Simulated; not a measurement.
# Calculated records

Lattice dynamics of AlRu (Pm-3m). It takes space group Pm-3m (No. 221, cubic). Conventional cell: a = 2.976 Å, b = 2.976 Å, c = 2.976 Å, α = 90.00°, β = 90.00°, γ = 90.00°. Nearest to Al lie 8 Ru at 2.58 Å. Ru has 8 Al at 2.58 Å nearest. Farther neighbours are not listed. The calculation used DFT PBEsol, scalar-relativistic, plane waves, PAW; PAW set soft_1, with cutoff 420 eV, 16×16×16 k-mesh, 4×4×4 q-mesh, Methfessel-Paxton occupations, smearing width 0.2 eV, PAW set soft 1 in one of its runs. The space group after relaxation (within 0.01 Å) is Pm-3m. The volume per atom is 13.2 Å³. The electronic character is no gap on this mesh. The highest optical mode at the zone centre (no LO-TO term) is 321 cm⁻¹ and the lowest optical zone-centre mode is 321 cm⁻¹. The lowest mode on the q mesh (acoustic modes at Γ apart) is 92.8 cm⁻¹. The highest frequency on the path or at a solved wavevector is 361 cm⁻¹, the zero-point energy per atom is 44.1 meV and the heat capacity at 300 K is 22.1 J/(mol atoms K). The vibrational entropy at 300 K is 25.4 J/(mol atoms K). The Debye temperature (second moment) is 473 K and the imaginary modes on the 4×4×4 q mesh are none. It took 4 runs, 4.7 min in all on 4 threads of Arm Neoverse V1, shared host (the runs of this entry). The structure is a minimum as far as tested: no mode is imaginary at the 10 irreducible wavevectors of the 4×4×4 mesh, and the softest away from the acoustic zeros lies at 93 cm⁻¹. The optical modes at Γ form one degenerate level at 321 cm⁻¹. With no gap, or one that is small against the smearing, the frequencies hang on the k mesh and the smearing, most of all near Kohn anomalies. The phonon runs are without spin polarisation, although the cell has an odd electron count. The PAW files were made for PBE and serve the other functionals too. These are harmonic frequencies at zero temperature: anharmonic shifts, linewidths and thermal expansion are left out.

```
Al Ru
1.0
     2.97601    0.00000    0.00000
     0.00000    2.97601    0.00000
     0.00000    0.00000    2.97601
Al Ru
1 1
Cartesian
  0.0000 0.0000 0.0000
  1.4880 1.4880 1.4880
```

[Logs are printed without paths, hosts, clocks, repeated set-up lines and the standing remarks that a program may print on its own settings, such as how far it seeks lower states.]

[Hosts, paths, dates, database ids (printed as entryN), source tags and the programs' standing remarks are cut or masked in the printed files.]
